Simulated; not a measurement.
**Cu2O (Pn-3m): V_O, q = +2**

Aim: the structure, spin and electronic states of V_O in Cu2O (Pn-3m) with charge +2. The model is a cell of 96 host atoms with 1 O taken out.

Calculated with an electronic-structure code; plane-wave PAW DFT, PBEsol; relaxation and single points of a defect supercell at fixed charge in a uniform background.

## (1) The structure

The cell holds 95 atoms: 64 Cu and 31 O. Cell: a = 11.942 Å, b = 11.942 Å, c = 11.942 Å, α = 60.0°, β = 60.0°, γ = 60.0°. It derives from Cu2O (space group Pn-3m). Nearest the centre at fractional (0.500, 0.500, 0.500): Cu44 at 1.83 Å, Cu75 at 1.83 Å, Cu65 at 1.83 Å, Cu85 at 1.83 Å, Cu40 at 3.50 Å, Cu50 at 3.50 Å, Cu26 at 3.50 Å, Cu55 at 3.50 Å. The cell carries charge +2.

Screening for the image-charge correction: ε∞ = 9.75, ε0 = 10.68, computed on the host (DFPT, PBEsol).

The cell's shortest repeat is 11.9 Å.

## (2) Relaxing the atoms, PBEsol

Random displacements of about 0.05 Å break the site symmetry at the start, so that the relaxation can reach a distorted minimum if there is one. Forces are taken at one point at (¼, ¼, ¼). The cell holds 2 electrons fewer than the neutral one, with a uniform background that keeps it neutral on the whole.

qp2.relax/input.yaml

```yaml
crystal:
  lattice:
    - [0.0, 4.2221223, 4.2221223]
    - [4.2221223, 0.0, 4.2221223]
    - [4.2221223, 4.2221223, 0.0]
  atoms:
    - { symbol: Cu, position: [0.125, 0.125, 0.125] }
    - { symbol: Cu, position: [0.625, 0.625, 0.625] }
    - { symbol: Cu, position: [0.125, 0.125, 0.625] }
    - { symbol: Cu, position: [0.625, 0.625, 0.125] }
    - { symbol: Cu, position: [0.125, 0.625, 0.125] }
    - { symbol: Cu, position: [0.625, 0.125, 0.625] }
    - { symbol: Cu, position: [0.125, 0.625, 0.625] }
    - { symbol: Cu, position: [0.625, 0.125, 0.125] }
    - { symbol: O, position: [0.0, 0.0, 0.0] }
    - { symbol: O, position: [0.5, 0.5, 0.5] }
    - { symbol: O, position: [0.25, 0.25, 0.25] }
    - { symbol: O, position: [0.75, 0.75, 0.75] }
  supercell: [2, 2, 2]
  defects: [{ vacancy: 92 }]
total_charge: 2
basis:
  ecutwfc: 420
  xc_grid: 2
hamiltonian:
  xc: pbesol
  pseudopotentials: { kind: paw, paw: { folder: soft_1 }, xc_functional: pbe }
kpoints:
  mp_grid: { grid: [1, 1, 1], shift: [0.25, 0.25, 0.25] }
scf:
  occupations: { method: fixed }
  max_iter: 60
output:
  forces: true
  charged_corrections: { epsilon: 9.75, static_epsilon: 10.68 }
relax:
  f_tol: 0.02
  max_steps: 80
  random_displacement: { amplitude: 0.05, seed: 2737 }
checkpoint:
  write: "../qp2.relax.run"
  compress: false
  write_wavefunctions: true
  write_every: 100000
```

Launch:

```sh
$ dft run input.yaml --threads 32 --pin off --max-ram 56524MiB --backend cuda --events-out ev --progress --plain --runs-dir out --max-vram 78GiB
```

Numbers of over 12 decimals in the logs are rounded to 6 here.

Log:

```text
Engine: dft, aarch64-unknown-linux-gnu
[...]
Pseudopotential: Cu, paw, valence charge 19, recommended cutoff 420 eV (normal), soft_1/Cu.paw
Pseudopotential: O, paw, valence charge 6, recommended cutoff 420 eV (normal), soft_1/O.paw
Functional definition: PBEsol
[...]
Crystal: 95 atoms, lattice volume = 1204.238 Å³
Basis set: ecut = 420 eV, 23505 PW (Γ), exchange–correlation on 160×160×160 points (8 copies of the dense FFT grid, shifted against one another)
Bands: 840, of which v1, the nominal top of the filled ones, is band 700 counted from 1 (699 counted from 0)
[...]
k-points: 1
[...]
Functional: x = pbesol(κ = 0.804, μ = 0.123457), c = pbesol(β = 0.046)
[...]
SCF iter   2: F=—  HF=-439041.890751 eV  |F-HF|=—  |Δ(HF+E_count)|=    5.52e0  Δρ=3.61e-2  dr2=9.32e0  ethr=3.10e-3  ⟨swp⟩=3.0  Hψ=1354  notcnv=0  defer=135
[...]
SCF 1 converged in 17 iterations: F = -439041.410118 eV  dr2 = 1.65e-6
[...]
relax step   1: F+E_penalty+E_count = -439041.41011779 eV  Δ(F+E_penalty+E_count) = +0.000e0 eV  max|allowed force component| = 1.426e0 eV/Å  Δτ_max = 0.0000 Å  (17 SCF iters, dr2 threshold 1.00e-5 eV [...]
[...]
SCF iter  11: F=-439043.363714 eV  HF=-439043.363730 eV  |F-HF|=1.56e-5  |Δ(HF+E_count)|=   1.36e-5  Δρ=4.07e-5  dr2=1.39e-5  ethr=7.14e-9  ⟨swp⟩=2.0  Hψ=2212  notcnv=0
[...]
SCF iter   1: F=—  HF=-439044.748091 eV  |F-HF|=—  |Δ(HF+E_count)|=         —  Δρ=9.85e-3  dr2=8.60e-1  ethr=4.28e-4  ⟨swp⟩=4.0  Hψ=2170  notcnv=0  defer=137
[...]
SCF 5 converged in 11 iterations: F = -439044.681921 eV  dr2 = 3.38e-8
[...]
relax step   5: F+E_penalty+E_count = -439044.68192053 eV  Δ(F+E_penalty+E_count) = -5.511e-4 eV  max|allowed force component| = 9.358e-3 eV/Å  Δτ_max = 0.0054 Å  (11 SCF iters, accepted)
[...]
SCF converged after 11 iterations
[...]
```

Wall time 8 s (1 × NVIDIA GB200 with 32 threads of Arm Neoverse V2, shared host); peak memory 2.3 GiB.

The steps of the relaxation:

```csv
step,energy less that of the first step (eV),largest force component (eV/Å)
1,0.0000,1.4258
2,-1.9536,0.9929
3,-3.1911,0.2551
4,-3.2713,0.0248
5,-3.2718,0.0094
```

The atoms that moved most (Å, from the sites as typed, ahead of the random displacement, the mean shift of all atoms taken out):

```csv
atom,dx,dy,dz,length
Cu65,0.209,-0.183,0.204,0.344
Cu75,0.206,0.202,-0.182,0.341
Cu44,-0.177,0.203,0.208,0.340
Cu85,-0.182,-0.185,-0.180,0.316
O71,0.133,-0.141,0.135,0.237
O83,0.131,0.133,-0.139,0.233
O47,-0.139,0.132,0.130,0.232
O94,-0.122,-0.124,-0.122,0.213
```

The largest force component ends at 0.0094 eV/Å, within the tolerance of 0.02 eV/Å. The energy fell by 3.27 eV, counted from the randomly displaced start.

Neighbours of the ideal centre at the end:

```csv
atom,distance (Å)
Cu75,1.482
Cu65,1.487
Cu44,1.489
Cu85,1.516
O83,3.418
O71,3.422
O47,3.424
Cu78,3.433
Cu40,3.435
Cu79,3.435
Cu30,3.438
Cu16,3.440
Cu26,3.440
Cu64,3.441
Cu55,3.441
Cu67,3.443
```

## (3) Single point

Defect states can disperse in a cell of this size, so the energy is taken again at a 2×2×2 shifted mesh, on the relaxed structure. This run also reports how far each state near the gap is spread.

The sampling is now a 2×2×2 shifted mesh.

qp2.point/input.yaml

```yaml
crystal:
  checkpoint: "../qp2.relax.run"
  host: checkpoint
total_charge: 2
basis:
  ecutwfc: 420
  xc_grid: 2
hamiltonian:
  xc: pbesol
  pseudopotentials: { kind: paw, paw: { folder: soft_1 }, xc_functional: pbe }
kpoints:
  mp_grid: { grid: [2, 2, 2], shift: [0.5, 0.5, 0.5] }
scf:
  occupations: { method: fermi_dirac, width: 0.01 }
  max_iter: 60
output:
  forces: true
  eigenvalues: true
  charged_corrections:
    epsilon: 9.75
    static_epsilon: 10.68
    defect_position: [0.5, 0.5, 0.5]
  eigenstates: { localisation: true }
  populations: true
  band_densities: [{ bands: [v1, v1] }, { bands: [c1, c1] }]
  write_density: true
  write_potential: true
  volumetric_format: npy
checkpoint:
  read: "../qp2.relax.run"
  write: "../qp2.point.run"
  compress: false
  write_wavefunctions: false
  write_every: 100000
```

Log:

```text
crystal.checkpoint: the structure is that of <dir>, a `relax` run, at its step 5: its result, under pbesol at a charge of 2 e; 95 atoms read, 0 with a starting moment; crystal.structure_sha256 for thi [...]
[...]
Crystal: 95 atoms, lattice volume = 1204.238 Å³
Basis set: ecut = 420 eV, 23505 PW (Γ), exchange–correlation on 160×160×160 points (8 copies of the dense FFT grid, shifted against one another)
Bands: 840, of which v1, the nominal top of the filled ones, is band 700 counted from 1 (699 counted from 0)
[...]
SCF iter   2: F=—  HF=-439044.883502 eV  |F-HF|=—  |Δ(HF+E_count)|=   4.61e-3  Δρ=1.13e-3  dr2=8.54e-3  ethr=4.94e-6  ⟨swp⟩=2.8  Hψ=5174  notcnv=0
[...]
SCF iter   8: F=—  HF=-439044.883124 eV  |F-HF|=—  |Δ(HF+E_count)|=   4.03e-7  Δρ=7.86e-6  dr2=8.59e-7  ethr=2.43e-10  ⟨swp⟩=2.0  Hψ=5030  notcnv=0
SCF iter   9: F=-439044.883124 eV  HF=-439044.883124 eV  |F-HF|=7.28e-8  |Δ(HF+E_count)|=   8.21e-8  Δρ=2.66e-6  dr2=8.72e-8  ethr=7.14e-12  ⟨swp⟩=5.0  Hψ=16793  notcnv=0
SCF 1 converged in 9 iterations: F = -439044.883124 eV  dr2 = 8.72e-8
[...]
SCF converged after 9 iterations
[...]
--- Löwdin populations: 95 sites ---
[...]
spilling = 0.004511 (of n_electrons = 1400.000000)
--- Band densities, each state counted as filled ---
[...]
```

Elapsed: 7 s, on 1 × NVIDIA GB200 with 32 threads; peak memory 3.5 GiB; 77 s of CPU time.

Reading the cycles: dr2 is the Hartree energy of the density residual (eV), the measure of convergence; HF is the Harris–Foulkes estimate of the energy, which meets the free energy F at convergence.

Under PBEsol at a 2×2×2 shifted mesh the largest force component on this structure is 0.03 eV/Å.

From eigenstates.tsv, first k-point; energies on the run's zero. The participation number counts the atoms that a state is spread over, of 95; bands count from 0.

```csv
spin,band,energy (eV),occupation,participation,largest share on,share
both,694,10.457,2.00,47.6,Cu28,0.03
both,695,10.466,2.00,55.4,Cu73,0.04
both,696,10.466,2.00,55.5,Cu37,0.05
both,697,10.545,2.00,66.8,Cu86,0.04
both,698,10.588,2.00,67.0,Cu4,0.03
both,699,10.589,2.00,67.0,Cu7,0.03
both,700,10.794,0.00,66.0,Cu2,0.03
both,701,11.595,0.00,83.7,Cu1,0.02
both,702,12.164,0.00,66.7,Cu85,0.05
both,703,12.199,0.00,36.5,Cu65,0.07
both,704,12.200,0.00,36.5,Cu44,0.08
```

Under PBEsol at the first k-point of a 2×2×2 shifted mesh, the highest filled state is spread over 67 of 95 atoms, and the lowest empty one, 0.21 eV above it, is spread over 66 of 95 atoms.

From the caveats of place-levels on the PBEsol run of this state at a 2×2×2 shifted mesh, each cut to its opening words:

- charge +2: it parts from the run at its places by a charge that spreads by about 4.1 Å along one vector (1.7 Å or more is wide), by its potential at epsilon 9.75, taken [...]
- charge +2: a band-filling correction moves a carrier to the host's band edge, which changes its energy by -0.774 eV
- charge +2: its alignment with the host at atomic sites is doubtful: the mean over the far sites moves by +0.0857 eV from their farther parts to their nearer, more than [...]

## (4) Summary of results

```
charge                                                                 : +2
total moment                                                           : none, the run has no spin polarisation
energy gained in the first finished relaxation of this state as set up : 3.27 eV, from the randomly displaced start
largest displacement from the ideal sites                              : 0.34 Å
atoms nearest to the centre                                            : Cu 1.48, Cu 1.49, Cu 1.49, Cu 1.52, O 3.42, O 3.42, O 3.42, Cu 3.43, Cu 3.43, Cu 3.44, Cu 3.44, Cu 3.44, Cu 3.44, Cu 3.44 Å
highest filled state at the first k-point                              : spread over 67 of 95 atoms
lowest empty state at the first k-point                                : 0.21 eV above it, spread over 66 of 95 atoms
```

In words: At charge +2 the cell relaxes by 3.27 eV from its start (a figure that depends in part on that start) in its first finished relaxation; after the last one (PBEsol) atoms stand up to 0.34 Å from the ideal sites; at the first k-point the highest filled state is spread over 67 of 95 atoms and the lowest empty one lies 0.21 eV above it. place-levels (PBEsol) holds charge +2 at 0 μB (lowest) and 2 μB (0.09 eV over the lowest), and puts (+2/+1) at 0.00 eV (with band filling) above the valence top, with a gap of 0.56 eV. The energy fell by 3.272 eV from the randomly displaced start; against the sites as typed, Cu65 ends farthest off, by 0.34 Å, once the mean shift is taken out. Against a neutral run at the same places, place-levels reads the difference in charge as wide (4.11 Å where it is widest against the cell, wide from 1.69 Å); the carrier so read can be that of either run. Under PBEsol at a 2×2×2 shifted mesh, the place-levels run that reads this state adds a band-filling term of -0.77 eV, which it does where it finds carriers beyond a band edge of the host. Limits: PBEsol makes the gap too small and tends to spread out bound carriers.

[Logs are printed without paths, hosts, clocks, repeated set-up lines and the standing remarks that a program may print on its own settings, such as how far it seeks lower states.]

[Hosts, paths, dates, database ids (printed as entryN), source tags and the programs' standing remarks are cut or masked in the printed files.]

[A defect's name tells the site on which it was built; relaxed atoms can leave that site.]

[For some hosts the program warned that the k-mesh of the response run may be too coarse for force constants and the static dielectric constant; such warnings are not shown here.]
